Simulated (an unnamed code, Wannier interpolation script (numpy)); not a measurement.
# CdAg: Hall response under strain

Aim: follow the Hall conductivities of CdAg as the cell is strained.

Main program and level: unnamed code; PBE, plane waves, spinors with spin–orbit coupling; Wannier interpolation.

Report form: the programs' logs are mostly left out.

## Step 1: The structure

It takes space group Cmmm (No. 65, orthorhombic). Conventional cell: a = 3.361 Å, b = 4.799 Å, c = 4.693 Å, α = 90.00°, β = 90.00°, γ = 90.00°. Nearest to Cd lie 4 Ag at 2.89 Å and 4 Cd at 2.93 Å. Nearest to Ag lie 4 Cd at 2.89 Å and 4 Ag at 2.93 Å. Farther neighbours are not listed.

The cell is taken from the Materials Project. The cell comes from a database of computed structures and need not be a phase that has been made.

## Step 2: Self-consistent run, the unnamed code

Without spin–orbit coupling the spin Hall conductivity of a non-magnetic crystal vanishes, so the run uses two-component states. It also sets the energy scale for the windows of the Wannier step. A path through the zone is solved too, as a test for the model.

input.yaml

```yaml
crystal:
  lattice:
    - [1.6806216, -2.39927887, 0.0]
    - [1.6806216, 2.39927887, 0.0]
    - [0.0, 0.0, 4.69335226]
  atoms:
    - { symbol: Cd, position: [0.5, 0.5, 0.5] }
    - { symbol: Ag, position: [0.0, 0.0, 0.0] }
kpoints:
  mp_grid: { grid: [8, 8, 5] }
  band_path:
    path:
      - [0.0, 0.0, 0.0]
      - [-0.5, 0.5, 0.0]
      - [-0.3726643698, 0.6273356302, 0.0]
      - [0.3726643698, 0.3726643698, 0.0]
      - [0.0, 0.0, 0.0]
      - [0.0, 0.0, 0.5]
    npoints: 15
scf:
  occupations: { method: fermi_dirac, width: 0.05 }
  n_extra_bands: 15
  max_iter: 120
hamiltonian:
  xc: pbe
magnetization:
  noncollinear: true
  spin_orbit: true
output:
  write_bands: true
  eigenvalues: true
checkpoint:
  write: ck
```

The run is started by

```console
dft run input.yaml --threads 4 --pin off --max-ram 9216MiB --backend cpu --events-out ev --progress --plain --runs-dir out
```

Elapsed: 5.2 s, on 4 threads of AMD EPYC 9R14 (Zen 4), shared host; peak memory 0.63 GiB.

Numbers from this step:

| Item | Value |
| --- | --- |
| Fermi energy | 16.55 eV |

The run, held to time reversal, converged; its Fermi energy lies at 16.55 eV on this program's zero.

## Step 3: The Wannier set

The dense sums are done on a tight-binding model made from this coarse mesh. The frozen window covers the Fermi energy, where the model has to be best; the outer window reaches high to give the trial orbitals states to project on.

Trial orbitals: Cd 5s, Cd 5p, Cd 4d, Ag 5s, Ag 5p and Ag 4d (36 spinor functions). The windows are counted from the Fermi energy of the run before: outer to 35.0 eV above it, frozen to 3.0 eV.

input.yaml, the sections that differ from step 2:

```yaml
kpoints:
  mp_grid: { grid: [8, 8, 5] }
checkpoint:
  read: ck
output:
  wannier:
    kmesh: [5, 5, 3]
    projections:
      - { species: Cd, l: s, shell: 5 }
      - { species: Cd, l: p, shell: 5 }
      - { species: Cd, l: d, shell: 4 }
      - { species: Ag, l: s, shell: 5 }
      - { species: Ag, l: p, shell: 5 }
      - { species: Ag, l: d, shell: 4 }
    seedname: w
    disentanglement: { window: [6.26, 51.58], frozen_window: [6.26, 19.55] }
# crystal, scf, hamiltonian, magnetization: as in step 2
```

Elapsed: 15 s, on 4 threads; peak memory 0.83 GiB; 47 s of CPU time.

The run wrote the overlaps, projections and energies for the next step.

## Step 4: Interpolation on dense meshes

The spin Berry curvature peaks sharply where spin–orbit coupling splits states near the Fermi energy, so the sum is repeated on finer meshes, and a temperature smooths the occupation step.

A script picks the subspace from the projections, lowers the spread by a short descent, and takes spin and orbital operators from the orthonormalised projections. Pairs of states closer than 0.02 eV are damped in the spin and orbital sums (the key broadening serves the optics alone). Meshes are rounded to multiples of the Wannier mesh, and the results are averaged over the point group, which imposes its zeros and equalities. The tops of the windows are set anew from the energies on the Wannier mesh. 

berry.in

```
seed = w
model = projections
fermi_energy = 16.54712
temperature = 300
threads = 4
electrons = 23
meshes = 20 20 12  45 45 27  65 65 39
reduce_mesh = true
outer_window = 6.26 50.10
frozen_window = 6.26 19.55
subspace_iterations = 15
spread_steps = 150
start = atomic
broadening = 0.2
bands_file = bands.tsv
path = 0 0 0  -0.5 0.5 0  -0.37266437 0.62733563 0  0.37266437 0.37266437 0  0 0 0  0 0 0.5
check_window = 1.5
```

The run is started by

```console
python berry.py berry.in
```

The job ended after 26 s (4 threads; peak memory 0.42 GiB).

The model misses the run's bands near the Fermi energy by more than 50 meV r.m.s. or 400 meV, so its sums are not taken as properties.

This step gave:

```
least singular value of the projections            : 0.1089
miss along the path near the Fermi energy, r.m.s.  : 0.06839 eV
miss along the path near the Fermi energy, largest : 0.1716 eV
```

## Step 5: Self-consistent run, the unnamed code

The cell is changed (volume strain +0.030, counted from the unstrained cell), and the chain is run anew.

The cell differs from the one that the last finished run ended in (a 2.929 → 2.958 Å, b 2.929 → 2.958 Å, c 4.693 → 4.740 Å).

input.yaml, the sections that differ from step 3:

```yaml
crystal:
  lattice:
    - [1.6972625, -2.42303565, 0.0]
    - [1.6972625, 2.42303565, 0.0]
    - [0.0, 0.0, 4.73982412]
  atoms:
    - { symbol: Cd, position: [0.5, 0.5, 0.5] }
    - { symbol: Ag, position: [0.0, 0.0, 0.0] }
kpoints:
  mp_grid: { grid: [8, 8, 5] }
  band_path:
    path:
      - [0.0, 0.0, 0.0]
      - [-0.5, 0.5, 0.0]
      - [-0.37266437, 0.62733563, 0.0]
      - [0.37266437, 0.37266437, 0.0]
      - [0.0, 0.0, 0.0]
      - [0.0, 0.0, 0.5]
    npoints: 15
output:
  write_bands: true
  eigenvalues: true
checkpoint:
  write: ck
# scf, hamiltonian, magnetization: as in step 3
```

The run is started by

```console
dft run input.yaml --threads 4 --pin off --max-ram 9216MiB --backend cpu --events-out ev --progress --plain --runs-dir out
```

It took 5.4 s on 4 threads; peak memory 0.64 GiB; 20 s of CPU time.

This step gave:

- Fermi energy: 15.93 eV

The run, held to time reversal, converged; its Fermi energy lies at 15.93 eV on this program's zero.

## Step 6: Wannier functions

The Wannier step is made anew for this run.

Trial orbitals: Cd 5s, Cd 5p, Cd 4d, Ag 5s, Ag 5p and Ag 4d (36 spinor functions). The windows are counted from the Fermi energy of the run before: outer to 34.4 eV above it, frozen to 3.0 eV.

input.yaml, the sections that differ from step 5:

```yaml
kpoints:
  mp_grid: { grid: [8, 8, 5] }
checkpoint:
  read: ck
output:
  wannier:
    kmesh: [5, 5, 3]
    projections:
      - { species: Cd, l: s, shell: 5 }
      - { species: Cd, l: p, shell: 5 }
      - { species: Cd, l: d, shell: 4 }
      - { species: Ag, l: s, shell: 5 }
      - { species: Ag, l: p, shell: 5 }
      - { species: Ag, l: d, shell: 4 }
    seedname: w
    disentanglement: { window: [5.77, 50.28], frozen_window: [5.77, 18.93] }
# crystal, scf, hamiltonian, magnetization: as in step 5
```

The job ended after 15 s (4 threads; peak memory 0.82 GiB; 48 s of CPU time).

The run wrote the overlaps, projections and energies for the next step.

## Step 7: Sums over the zone

The script again builds its own model from the overlaps and sums it.

berry.in

```
seed = w
model = projections
fermi_energy = 15.93074
temperature = 300
threads = 4
electrons = 23
meshes = 20 20 12  45 45 27  65 65 39
reduce_mesh = true
outer_window = 5.77 48.88
frozen_window = 5.77 18.93
subspace_iterations = 15
spread_steps = 150
start = atomic
l_leaves_out = 2 5  # p shells of the metals
broadening = 0.1
bands_file = bands.tsv
path = 0 0 0  -0.5 0.5 0  -0.37266437 0.62733563 0  0.37266437 0.37266437 0  0 0 0  0 0 0.5
check_window = 1.5
```

The run is started by

```console
python berry.py berry.in
```

The job ended after 27 s (4 threads; peak memory 0.42 GiB; 88 s of CPU time).

The model misses the run's bands near the Fermi energy by more than 50 meV r.m.s. or 400 meV, so its sums are not taken as properties.

Numbers from this step:

```
least singular value of the projections            : 0.1128
miss along the path near the Fermi energy, r.m.s.  : 0.06558 eV
miss along the path near the Fermi energy, largest : 0.1608 eV
```

## Step 8: Self-consistent run, the unnamed code

The cell is changed (axial strain +0.040, counted from the unstrained cell), and the chain is run anew.

The cell differs from the one that the last finished run ended in (a 2.958 → 2.872 Å, b 2.958 → 2.872 Å, c 4.740 → 4.881 Å).

input.yaml, the sections that differ from step 6:

```yaml
crystal:
  lattice:
    - [1.64798506, -2.3526865, 0.0]
    - [1.64798506, 2.3526865, 0.0]
    - [0.0, 0.0, 4.88108635]
  atoms:
    - { symbol: Cd, position: [0.5, 0.5, 0.5] }
    - { symbol: Ag, position: [0.0, 0.0, 0.0] }
kpoints:
  mp_grid: { grid: [8, 8, 5] }
  band_path:
    path:
      - [0.0, 0.0, 0.0]
      - [-0.5, 0.5, 0.0]
      - [-0.3726643687, 0.6273356313, 0.0]
      - [0.3726643687, 0.3726643687, 0.0]
      - [0.0, 0.0, 0.0]
      - [0.0, 0.0, 0.5]
    npoints: 15
output:
  write_bands: true
  eigenvalues: true
checkpoint:
  write: ck
# scf, hamiltonian, magnetization: as in step 6
```

The run is started by

```console
dft run input.yaml --threads 4 --pin off --max-ram 9216MiB --backend cpu --events-out ev --progress --plain --runs-dir out
```

Run time: 5.3 s. Hardware: 4 threads; peak memory 0.64 GiB.

Numbers from this step:

| Property | Result |
| --- | --- |
| Fermi energy | 16.32 eV |

The run, held to time reversal, converged; its Fermi energy lies at 16.32 eV on this program's zero.

## Step 9: The Wannier set

Trial orbitals: Cd 5s, Cd 5p, Cd 4d, Ag 5s, Ag 5p and Ag 4d (36 spinor functions). The windows are counted from the Fermi energy of the run before: outer to 35.0 eV above it, frozen to 3.0 eV.

input.yaml, the sections that differ from step 8:

```yaml
kpoints:
  mp_grid: { grid: [8, 8, 5] }
checkpoint:
  read: ck
output:
  wannier:
    kmesh: [5, 5, 3]
    projections:
      - { species: Cd, l: s, shell: 5 }
      - { species: Cd, l: p, shell: 5 }
      - { species: Cd, l: d, shell: 4 }
      - { species: Ag, l: s, shell: 5 }
      - { species: Ag, l: p, shell: 5 }
      - { species: Ag, l: d, shell: 4 }
    seedname: w
    disentanglement:
      window: [6.16, 51.36]
      frozen_window: [6.16, 19.32]
      conv_tol: 1.0e-07
      mix: 1.0
    minimise: true
    conv_tol: 1.0e-05
    max_iter: 1500
    write_tb: true
# crystal, scf, hamiltonian, magnetization: as in step 8
```

Wall time 20 s (4 threads); peak memory 0.83 GiB; 63 s of CPU time.

Numbers from this step:

```yaml
gauge_invariant_spread: 25.78 Å²
total_spread: 32.24 Å²
line_searches_of_the_spread: 42
subspace_iterations: 46
mean_miss_of_frozen_states_between_mesh_points: 0.01474 eV
```

## Step 10: Sums over the zone

berry.in

```
seed = w
model = projections
fermi_energy = 16.32260
temperature = 300
threads = 4
electrons = 23
meshes = 20 20 12  45 45 27  65 65 39
reduce_mesh = true
outer_window = 6.16 49.92
frozen_window = 6.16 19.32
subspace_iterations = 15
spread_steps = 150
start = atomic
l_leaves_out = 2 5  # p shells of the metals
broadening = 0.05
bands_file = bands.tsv
path = 0 0 0  -0.5 0.5 0  -0.37266437 0.62733563 0  0.37266437 0.37266437 0  0 0 0  0 0 0.5
check_window = 1.5
```

The run is started by

```console
python berry.py berry.in
```

The job ended after 28 s (4 threads; peak memory 0.42 GiB; 91 s of CPU time).

The model misses the run's bands near the Fermi energy by more than 50 meV r.m.s. or 400 meV, so its sums are not taken as properties.

This step gave:

- least singular value of the projections: 0.1017
- miss along the path near the Fermi energy, r.m.s.: 0.05153 eV
- miss along the path near the Fermi energy, largest: 0.1396 eV

## Step 11: What came out

```json
{
 "comparison": "none obtained"
}
```

What this shows: Fewer than two runs gave values that stand (unstrained: the model missed its limits, volume strain +0.030: the model missed its limits and axial strain +0.040: the model missed its limits), so the series gives no comparison.

[Logs and program files are shortened in this print: banners, set-up blocks, solver, clock and traceback lines can be left out without a mark of their own.]

[Logs are printed without paths, hosts, clocks, repeated set-up lines and the standing remarks that a program may print on its own settings, such as how far it seeks lower states.]

[Hosts, paths, dates, database ids (printed as entryN), source tags and the programs' standing remarks are cut or masked in the printed files.]

[Where a cell is said to come from a database of computed structures, the database is the Materials Project.]

[Lattice constants of own cells that a recipe calls measured were typed without a cited source.]
